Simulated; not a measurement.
**V_N (0) in a 54-atom cell of GaN (F-43m)**

How does the lattice of GaN (F-43m) respond to V_N at charge 0, and which states lie at the filling edge? The model is a cell of 54 host atoms with 1 N taken out.

Method: plane-wave PAW DFT, r2SCAN and HSE06; relaxation and single points of a defect supercell.

## (1) The starting structure

The cell holds 53 atoms: 27 Ga and 26 N. Cell: a = 9.542 Å, b = 9.542 Å, c = 9.542 Å, α = 60.0°, β = 60.0°, γ = 60.0°. It derives from GaN (space group F-43m). Nearest the centre at fractional (0.417, 0.417, 0.417): Ga28 at 1.95 Å, Ga32 at 1.95 Å, Ga44 at 1.95 Å, Ga27 at 1.95 Å, N26 at 3.18 Å, N22 at 3.18 Å, N10 at 3.18 Å, N31 at 3.18 Å.

Coordinates:

```xyz
53
Lattice="0.0000 6.7473 6.7473 6.7473 0.0000 6.7473 6.7473 6.7473 0.0000" Properties=species:S:1:pos:R:3 pbc="T T T"
Ga    0.0000    0.0000    0.0000
N     1.1245    1.1245    1.1245
Ga    2.2491    2.2491    0.0000
N     3.3736    3.3736    1.1245
Ga    4.4982    4.4982    0.0000
N     5.6227    5.6227    1.1245
Ga    2.2491    0.0000    2.2491
N     3.3736    1.1245    3.3736
Ga    4.4981    2.2491    2.2491
N     5.6228    3.3736    3.3736
Ga    6.7473    4.4982    2.2491
N     7.8719    5.6227    3.3736
Ga    4.4982    0.0000    4.4982
N     5.6227    1.1245    5.6227
Ga    6.7473    2.2491    4.4982
N     7.8719    3.3736    5.6227
Ga    8.9964    4.4982    4.4982
N    10.1209    5.6227    5.6227
Ga    0.0000    2.2491    2.2491
N     1.1245    3.3736    3.3736
Ga    2.2491    4.4981    2.2491
N     3.3736    5.6228    3.3736
Ga    4.4982    6.7473    2.2491
N     5.6227    7.8719    3.3736
Ga    2.2491    2.2491    4.4981
N     3.3736    3.3736    5.6228
Ga    4.4981    4.4981    4.4981
Ga    6.7473    6.7473    4.4981
N     7.8719    7.8719    5.6228
Ga    4.4982    2.2491    6.7473
N     5.6227    3.3736    7.8719
Ga    6.7473    4.4981    6.7473
N     7.8719    5.6228    7.8719
Ga    8.9964    6.7473    6.7473
N    10.1209    7.8719    7.8719
Ga    0.0000    4.4982    4.4982
N     1.1245    5.6227    5.6227
Ga    2.2491    6.7473    4.4982
N     3.3736    7.8719    5.6227
Ga    4.4982    8.9964    4.4982
N     5.6227   10.1209    5.6227
Ga    2.2491    4.4982    6.7473
N     3.3736    5.6227    7.8719
Ga    4.4981    6.7473    6.7473
N     5.6228    7.8719    7.8719
Ga    6.7473    8.9964    6.7473
N     7.8719   10.1209    7.8719
Ga    4.4982    4.4982    8.9964
N     5.6227    5.6227   10.1209
Ga    6.7473    6.7473    8.9964
N     7.8719    7.8719   10.1209
Ga    8.9964    8.9964    8.9964
N    10.1209   10.1209   10.1209
```

The host's dielectric constants go in as inputs: 6.00 for the electrons alone, 10.56 with the ions, computed on the host (DFPT, PBEsol).

The cell's shortest repeat is 9.5 Å.

Spin is on, and the cell's moment is fixed at 1 μB.

## (2) Relaxing the atoms, r2SCAN

Each atom starts 0.05 Å or so off its site in a random direction: a symmetric start keeps its symmetry, and would miss off-centre moves and Jahn–Teller distortions. Forces are taken on a 2×2×2 shifted mesh. The electron count is odd, so at least one spin is unpaired; this run locks the moment at 1 μB.

q0_M1.relax/input.yaml

```yaml
crystal:
  lattice:
    - [0.0, 2.24909695, 2.24909695]
    - [2.24909695, 0.0, 2.24909695]
    - [2.24909695, 2.24909695, 0.0]
  atoms:
    - { symbol: Ga, position: [0.0, 0.0, 0.0] }
    - { symbol: "N", position: [0.25, 0.25, 0.25] }
  supercell: [3, 3, 3]
  defects: [{ vacancy: 27 }]
basis:
  ecutwfc: 500
  xc_grid: 2
hamiltonian:
  xc: r2scan
  pseudopotentials: { kind: paw, paw: { folder: soft_1 } }
kpoints:
  mp_grid: { grid: [2, 2, 2], shift: [0.5, 0.5, 0.5] }
magnetization:
  spin_polarized: true
  initial_magnetization: 1
  spin_locking: { lock_magnetization: hard }
scf:
  occupations: { method: fixed }
  max_iter: 100
output:
  forces: true
  charged_corrections:
    epsilon: 6.0
    static_epsilon: 10.56
    defect_position: [0.416667, 0.416667, 0.416667]
relax:
  f_tol: 0.02
  max_steps: 60
  random_displacement: { amplitude: 0.05, seed: 998 }
checkpoint:
  write: "../q0_M1.relax.run"
  compress: false
  write_wavefunctions: true
  write_every: 100000
```

Command:

```
> dft run input.yaml --threads 32 --pin off --max-ram 84787MiB --backend cuda --events-out ev --progress --plain --runs-dir out --max-vram 78GiB
```

Numbers of over 12 decimals in the logs are rounded to 6 here.

Output:

```text
[... repeated set-up lines and file paths are left out, and long positions are rounded to six places ...]
Warning: This run holds its total moment fixed (magnetization.spin_locking.lock_magnetization: hard) and mixes its density by anderson or broyden (scf.mixing.algorithm, typed or taken by auto). [...]
Engine: dft, aarch64-unknown-linux-gnu
Pseudopotentials: kind: paw
Pseudopotential: Ga, paw, valence charge 13, recommended cutoff 500 eV (meta_gga), soft_1/Ga.paw
Pseudopotential: N, paw, valence charge 5, recommended cutoff 500 eV (meta_gga), soft_1/N.paw
Functional definition: r2SCAN
  parameter k0 = 0.174
  parameter k1 = 0.065
  parameter a1 = 4.9479
  exchange = r2scan_x(k0 = k0, k1 = k1, a1 = a1)
  correlation = r2scan_c
[...]
Crystal: 53 atoms, lattice volume = 614.353 Å³
Basis set: ecut = 500 eV, 15593 PW (Γ), exchange–correlation on 144×144×144 points (8 copies of the dense FFT grid, shifted against one another)
Bands: 294, of which v1, the nominal top of the filled ones, is band 241 counted from 1 (240 counted from 0)
Symmetry: 1 space group operations
k-points: 4 of 8 (time reversal used)
Non-local potential: Ga, projectors of the file, l = 0: 2, l = 1: 2, l = 2: 3, l = 3: 1
Non-local potential: N, projectors of the file, l = 0: 2, l = 1: 2, l = 2: 1
PAW form: soft (Blöchl's): semilocal exchange-correlation on the pseudo side does not see the compensation charge
PAW frozen core: Ga, regenerated for the run's functional (the file was generated under x = pbe(κ = 0.804, μ = 0.219515), c = pbe(β = 0.066725))
PAW frozen core: N, regenerated for the run's functional (the file was generated under x = pbe(κ = 0.804, μ = 0.219515), c = pbe(β = 0.066725))
PAW one-centre angular grid: Ga, 590 points (default); XC on 160 Gauss nodes
PAW one-centre angular grid: N, 302 points (default); XC on 160 Gauss nodes
Initial density: superposition of atomic densities (chi_scale 0.1, normalization cell, long waves kept (reshape's long-wave potential 0.22 eV rms))
Starting moments: Σ|m| = 1 μB on 53 of 53 sites
Initial wavefunctions: pseudopotential atomic-orbital guess
[...]
Functional: x = r2scan, c = r2scan; τ floored in thin density (d = 2e-4 eV/Å³)
SCF iter   1: F=—  HF=-112383.731853 eV  |Δ(HF+E_count)|=         —  Δρ=5.76e-2 (↑5.49e-2 ↓5.76e-2)  dr2=6.27e1  dr2_τ=1.83e0  dr2_m=3.83e-2  M=1.000 μB ∫|m|=1.027 μB  Hψ=6221
preconditioner: auto → Resta (q_TF=auto, 2.619 Å⁻¹)  ε∞=4.4  [insulator: Δε(μ)=0.327 eV  Ē_g=17.745 eV  n_scr=168 (ndim 8)  ℏωp=32.9 eV  f_vac=0.000  ε∞_Penn≈4.4]
spin=Collinear: Resta preconditioning applied to the charge; magnetization (m = ρ↑ − ρ↓) channel mixes plain (no charge-response kernel on spin).
SCF iter   2: F=—  HF=-112373.676588 eV  |Δ(HF+E_count)|=    1.01e1  Δρ=3.60e-2 (↑3.60e-2 ↓3.55e-2)  dr2=2.23e1  dr2_τ=9.28e-2  dr2_m=1.64e-3  M=1.000 μB ∫|m|=1.097 μB  Hψ=4145  κ⁻¹=1.0e0(r=1)
[...]
SCF iter  12: F=-112371.939151 eV  HF=-112371.939146 eV  |Δ(HF+E_count)|=   1.39e-5  Δρ=1.59e-5 (↑1.59e-5 ↓1.57e-5)  dr2=2.48e-6  dr2_τ=2.12e-8  dr2_m=1.57e-8  M=1.000 μB ∫|m|=1.111 μB  Hψ=6220
SCF 1 converged in 12 iterations: F = -112371.939151 eV  dr2 = 2.48e-6
  greatest PAW one-centre occupation: 0.994 electrons in one spin orbital (limit 2), on the Ga atom at site 8 (counted from 0), in its partial waves of l = 2
relax step   1: F+E_penalty+E_count = -112371.93915087 eV  Δ(F+E_penalty+E_count) = +0.000e0 eV  max|allowed force component| = 1.694e0 eV/Å  Δτ_max = 0.0000 Å  (12 SCF iters, dr2 threshold 1.00e-5 eV, accepted)
[... the SCF cycles and remarks between the steps are left out from here to the last step ...]
relax step   2: F+E_penalty+E_count = -112372.75115942 eV  Δ(F+E_penalty+E_count) = -8.120e-1 eV  max|allowed force component| = 9.576e-1 eV/Å  Δτ_max = 0.0707 Å  (7 SCF iters, dr2 threshold 1.00e-4 eV, accepted)
relax step   5: F+E_penalty+E_count = -112373.10427293 eV  Δ(F+E_penalty+E_count) = -3.967e-4 eV  max|allowed force component| = 6.508e-2 eV/Å  Δτ_max = 0.0167 Å  (12 SCF iters, accepted)
relax step   8: F+E_penalty+E_count = -112373.10701836 eV  Δ(F+E_penalty+E_count) = -5.003e-4 eV  max|allowed force component| = 2.777e-2 eV/Å  Δτ_max = 0.0041 Å  (10 SCF iters, accepted)
relax step  11: F+E_penalty+E_count = -112373.13615100 eV  Δ(F+E_penalty+E_count) = -1.197e-2 eV  max|allowed force component| = 1.286e-1 eV/Å  Δτ_max = 0.0310 Å  (8 SCF iters, dr2 threshold 6.55e-6 eV, accepted)
[...]
SCF 13 converged in 8 iterations: F = -112373.141708 eV  dr2 = 9.49e-8
[...]
relax step  14: F+E_penalty+E_count = -112373.14170781 eV  Δ(F+E_penalty+E_count) = -6.492e-8 eV  max|allowed force component| = 9.355e-3 eV/Å  Δτ_max = 0.0000 Å  (3 SCF iters, accepted)
[...]
NSCF: frozen V_eff on 4 k-points
the band table was solved once a step of the walk had ended and its energy, with any forces and stress, was formed, with the checks that follow a solve (10188 applications of the Hamiltonian). They found nothing against the state; [...]
[...]
iter 1 solved again at ethr=3.28e-12 eV; its pass at ethr=3.10e-3 eV (dr2=1.58e-8 eV) is discarded
SCF iter   1: F=—  HF=-112373.141708 eV  |Δ(HF+E_count)|=         —  Δρ=1.15e-6 (↑1.15e-6 ↓1.02e-6)  dr2=1.52e-8  dr2_τ=4.75e-11  dr2_m=1.02e-10  M=1.000 μB ∫|m|=1.134 μB  Hψ=8476
[...]
SCF iter   2: F=-112373.141708 eV  HF=-112373.141708 eV  |Δ(HF+E_count)|=   2.90e-9  Δρ=8.16e-7 (↑7.97e-7 ↓8.16e-7)  dr2=8.89e-9  dr2_τ=2.59e-11  dr2_m=1.10e-11  M=1.000 μB ∫|m|=1.134 μB  Hψ=4308
SCF 15 converged in 2 iterations: F = -112373.141708 eV  dr2 = 8.89e-9
[...]
NSCF: frozen V_eff on 4 k-points
the band table was solved once a step of the walk had ended and its energy, with any forces and stress, was formed, with the checks that follow a solve (7655 applications of the Hamiltonian). They found nothing against the state; [...]
SCF converged after 2 iterations
Stability not checked: this state was not tested for a lower state beside it, because the mixer in use, unlike msr1, does not test its closes by its own steps (another_mixer; see scf.mixing.algorithm and scf.lower_state_search)
Magnetization: 1.0000 μB (241.0000 up, 240.0000 down)
Absolute magnetization: 1.1235 μB (∫|ρ↑−ρ↓|, with the PAW one-centre terms)
Spin contamination: 0.0077 ħ² per cell (⟨S²⟩ above its minimum at these occupations)
Per-site moments (μB) at R_I (Å): [(0.00018494, 0.802742), (0.00211873, 0.801825), (0.000751209, 0.801825), [... 6 left out ...]
Free energy (F): -112373.141708 eV
Harris-Foulkes:  -112373.141708 eV  (|F-HF|=1.56e-9)
Internal energy: -112373.141708 eV  (E = F + TS)
E sigma→0 (E₀):  -112373.141708 eV
Fermi energy:    11.695015 (↑ 11.695015, ↓ 9.169881) eV
--- Per-component energies (eV) ---
  E_band       = -482.756799
  E_kinetic    = 6357.996419
  E_local      = -38245.122139  (includes V_loc(G=0)·N_el)
  E_nonlocal   = -1472.585845
  E_hartree    = 24269.205283
  E_xc         = -3067.115661
  E_vxc        = -3694.933589  (∫ρ·V_xc dr)
  E_paw        = -57678.208835  (= ΣΔE_a)
  E_vpaw       = -12168.182453  (= ΣTr[D̂ρ^β])
  E_aug_tail   = 0.000498  (compensation charges beyond the density's cutoff)
  E_vtau       = 201.659585  (kinetic-family band-sum trace: ∫τ·v_τ [+ j·A + Jᵃ·Aᵃ] dr)
  E_ewald      = -42518.909979
  E_core_change = -18.401449  (= ΣΔE_core)
  E_smearing   = -0.000000  (= −TS)
  E_closure    = -0.000000  (closes the sum)
  Σ components = -112373.141708   (vs F -112373.141708, Δ=0.00e0)
--- Forces (eV/Å), atoms counted from 1 ---
  atom   1  Ga    -0.00062147    -0.00043318    -0.00286306
  atom   2  N      0.00085203     0.00224517     0.00000322
  [... 4 atoms left out ...]
  [... 47 more lines of this table ...]
  max |Σ_I F_I| component: 2.87e-3 eV/Å
--- Band table (eV; the first three rows and the last of 8) ---
  k-point 0 ↑: bands = ["-7.3521", "-6.8955", "-6.7253", "-6.6943", "-6.6799", "-6.6014", "-6.5986", "-6.5946", "-6.5886", "-6.5574", [... rest cut ...]
  k-point 1 ↑: bands = ["-7.1757", "-7.0134", "-6.8595", "-6.7960", "-6.7322", "-6.6160", "-6.5603", "-6.5276", "-6.5163", "-6.4960", [... rest cut ...]
--- Relaxed structure (14 steps of the walk, 13 accepted, 0 SCFs on fresh bases) ---
  F+E_penalty+E_count = -112373.14170781 eV   max|allowed force component| = 9.355e-3 eV/Å
  atoms:
    - { symbol: Ga, position: [1.2745028568551483e-5, 0.000389, -0.000985] }
    - { symbol: N, position: [0.083511, 0.083903, 0.082170] }
    [... 4 atoms left out ...]
  [... 47 more lines of this table ...]
```

Elapsed: 27 s, on 1 × NVIDIA GB200 with 32 threads of Arm Neoverse V2, shared host; peak memory 3.4 GiB.

The steps of the relaxation:

| step | energy less that of the first step (eV) | largest force component (eV/Å) |
| --- | --- | --- |
| 1 | 0.0000 | 1.6945 |
| 2 | -0.8120 | 0.9576 |
| 3 | -1.1647 | 0.0649 |
| 4 | -1.1623 | 0.0973 |
| 5 | -1.1651 | 0.0651 |
| 6 | -1.1671 | 0.0148 |
| 7 | -1.1674 | 0.0195 |
| 8 | -1.1679 | 0.0278 |
| 9 | -1.1719 | 0.0718 |
| 10 | -1.1850 | 0.0810 |
| 11 | -1.1970 | 0.1286 |
| 12 | -1.2005 | 0.0539 |
| 13 | -1.2026 | 0.0094 |
| 14 | -1.2026 | 0.0094 |

Relaxation step 4 was tried and not accepted.

The atoms that moved most (Å, from the sites as typed, ahead of the random displacement, the mean shift of all atoms taken out):

```
atom      dx      dy      dz  length
Ga28  -0.079  -0.078  -0.051   0.122
Ga44   0.078  -0.077   0.052   0.121
Ga32  -0.077   0.077   0.052   0.121
Ga27   0.076   0.076  -0.053   0.120
 N26   0.042   0.042  -0.035   0.069
 N29  -0.042  -0.042  -0.035   0.069
 N39   0.042  -0.042   0.035   0.069
 N16  -0.042   0.042   0.035   0.069
```

The largest force component ends at 0.0094 eV/Å, within the tolerance of 0.02 eV/Å. The energy fell by 1.20 eV, counted from the randomly displaced start.

The atoms nearest to the centre after the run:

| atom | distance (Å) |
| --- | --- |
| Ga28 | 1.880 |
| Ga44 | 1.893 |
| Ga27 | 1.896 |
| Ga32 | 1.897 |
| N29 | 3.113 |
| N39 | 3.120 |
| N16 | 3.124 |
| N26 | 3.129 |

## (3) Single point on the relaxed structure

This run also reports how far each state near the gap is spread, and the spin density at the nuclei.

q0_M1.semi/input.yaml

```yaml
crystal:
  checkpoint: "../q0_M1.relax.run"
  host: checkpoint
basis:
  ecutwfc: 500
  xc_grid: 2
hamiltonian:
  xc: r2scan
  pseudopotentials: { kind: paw, paw: { folder: soft_1 } }
kpoints:
  mp_grid: { grid: [2, 2, 2], shift: [0.5, 0.5, 0.5] }
magnetization:
  spin_polarized: true
  initial_magnetization: 1
  spin_locking: { lock_magnetization: hard }
scf:
  occupations: { method: fixed }
  max_iter: 100
output:
  forces: true
  charged_corrections:
    epsilon: 6.0
    static_epsilon: 10.56
    defect_position: [0.416667, 0.416667, 0.416667]
  eigenvalues: true
  eigenstates: { localisation: true }
  efg: {}
checkpoint:
  read: "../q0_M1.relax.run"
  write: "../q0_M1.semi.run"
  compress: false
  write_wavefunctions: false
  write_every: 100000
```

Output:

```text
[...]
crystal.checkpoint: the structure is that of <dir>, a `relax` run, at its step 14: its result, under r2scan at a charge of 0 e; 53 atoms read, 0 with a starting moment; crystal.structure_sha256 for this input is
[...]
device memory: the entry about to start is reckoned to put 18.3 GiB on a device that reports 167.2 GiB free (of which the cap on the GPU budget leaves the run 78.0 GiB)
GPU FFT provider: cuFFT
GPU libraries: cuBLAS 13.8.1, cuFFT 12.4.0, cuSOLVER 12.3.2
GPU matrix products: emulated (plane waves: as basis.precision tells), large ones in fixed point in workspaces of 1.00 GiB
Crystal: 53 atoms, lattice volume = 614.353 Å³
Basis set: ecut = 500 eV, 15593 PW (Γ), exchange–correlation on 144×144×144 points (8 copies of the dense FFT grid, shifted against one another)
Bands: 294, of which v1, the nominal top of the filled ones, is band 241 counted from 1 (240 counted from 0)
Symmetry: 1 space group operations
[...]
k-points: 4 of 8 (time reversal used)
[...]
Stability of the state it starts from, as read at its close in the collinear treatment: not read, because the mixer in use, unlike msr1, does not test its closes by its own steps (another_mixer); its run was given moments
Starting moments: Σ|m| = 1 μB on 53 of 53 sites; this step starts from the density that it was given
[...]
GPU buffer pool allocated for 373248 grid points (all kernels)
GPU transforms: local potential and band sums: pruned to the plane-wave sphere, on 72×72×72
[...]
SCF iter   1: F=—  HF=-112373.141708 eV  |Δ(HF+E_count)|=         —  Δρ=8.16e-7 (↑7.96e-7 ↓8.16e-7)  dr2=8.86e-9  dr2_τ=2.58e-11  dr2_m=1.10e-11  M=1.000 μB ∫|m|=1.134 μB  Hψ=5812
[...]
SCF iter   2: F=-112373.141708 eV  HF=-112373.141708 eV  |Δ(HF+E_count)|=   1.08e-9  Δρ=6.07e-7 (↑6.07e-7 ↓6.02e-7)  dr2=5.24e-9  dr2_τ=1.53e-11  dr2_m=1.51e-12  M=1.000 μB ∫|m|=1.134 μB  Hψ=4098
SCF 1 converged in 2 iterations: F = -112373.141708 eV  dr2 = 5.24e-9
[...]
this state was not tested for a lower state beside it, because the mixer in use, unlike msr1, does not test its closes by its own steps (another_mixer; see scf.mixing.algorithm and scf.lower_state_search)
SCF converged after 2 iterations
Magnetization: 1.0000 μB (241.0000 up, 240.0000 down)
Absolute magnetization: 1.1235 μB (∫|ρ↑−ρ↓|, with the PAW one-centre terms)
[...]
Per-site moments (μB) at R_I (Å): [(0.000184941, 0.802742), (0.00211873, 0.801825), (0.000751215, 0.801825), [... 6 left out ...]
Free energy (F): -112373.141708 eV
[...]
Internal energy: -112373.141708 eV  (E = F + TS)
E sigma→0 (E₀):  -112373.141708 eV
Fermi energy:    11.695013 (↑ 11.695013, ↓ 9.169882) eV
[...]
--- Forces (eV/Å), atoms counted from 1 ---
  atom   1  Ga    -0.00062057    -0.00043301    -0.00286476
  atom   2  N      0.00085234     0.00224497     0.00000303
  [... 4 atoms left out ...]
  [... 47 more lines of this table ...]
  max |Σ_I F_I| component: 2.87e-3 eV/Å
--- PAW observables at the nuclei: V_zz in 10²¹ V/m², potentials from the cell's mean, atoms counted from 1 ---
  [...]
--- Band table (eV; the first three rows and the last of 8) ---
[...]
```

Elapsed: 5.9 s, on 1 × NVIDIA GB200 with 32 threads; peak memory 2.7 GiB.

From eigenstates.tsv, first k-point; energies on the run's zero. The participation number counts the atoms that a state is spread over, of 53; bands count from 0.

```
spin  band  energy (eV)  occupation  participation  largest share on  share
down   234        8.541        1.00           32.0               N16   0.05
down   235        8.729        1.00           32.0               N53   0.05
down   236        8.741        1.00           32.2               N16   0.05
down   237        8.837        1.00           28.3              Ga28   0.07
down   238        9.156        1.00           30.4               N18   0.05
down   239        9.161        1.00           30.9               N37   0.05
down   240       12.158        0.00           30.8              Ga27   0.12
down   241       12.751        0.00           22.7              Ga27   0.12
down   242       12.943        0.00           11.7              Ga28   0.23
down   243       13.084        0.00           10.4              Ga44   0.19
down   244       13.914        0.00           48.7              Ga32   0.03
  up   235        8.704        1.00           32.5               N53   0.05
  up   236        8.719        1.00           34.9               N39   0.05
  up   237        8.741        1.00           37.0               N29   0.04
  up   238        9.139        1.00           30.0               N18   0.05
  up   239        9.142        1.00           30.5               N37   0.05
  up   240       11.695        1.00           13.2              Ga27   0.17
  up   241       12.342        0.00           33.7              Ga28   0.10
  up   242       12.816        0.00           18.2              Ga28   0.15
  up   243       12.950        0.00            9.9              Ga44   0.19
  up   244       13.785        0.00           44.0              Ga32   0.05
  up   245       14.007        0.00           49.7              Ga13   0.03
```

Under r2SCAN at the first k-point of a 2×2×2 shifted mesh, the highest filled state is spin up, spread over 13 of 53 atoms, and the lowest empty one, 0.46 eV above it, is spin down, spread over 31 of 53 atoms.

The largest moments in the atoms' spheres: N33 0.04, N45 0.04, N22 0.04, N10 0.04, N31 0.03, N43 0.03 μB.

(Part 1 of 2 ends here.)

[Logs are printed without paths, hosts, clocks, repeated set-up lines and the standing remarks that a program may print on its own settings, such as how far it seeks lower states.]

[Hosts, paths, dates, database ids (printed as entryN), source tags and the programs' standing remarks are cut or masked in the printed files.]

[A defect's name tells the site on which it was built; relaxed atoms can leave that site.]

[For some hosts the program warned that the k-mesh of the response run may be too coarse for force constants and the static dielectric constant; such warnings are not shown here.]
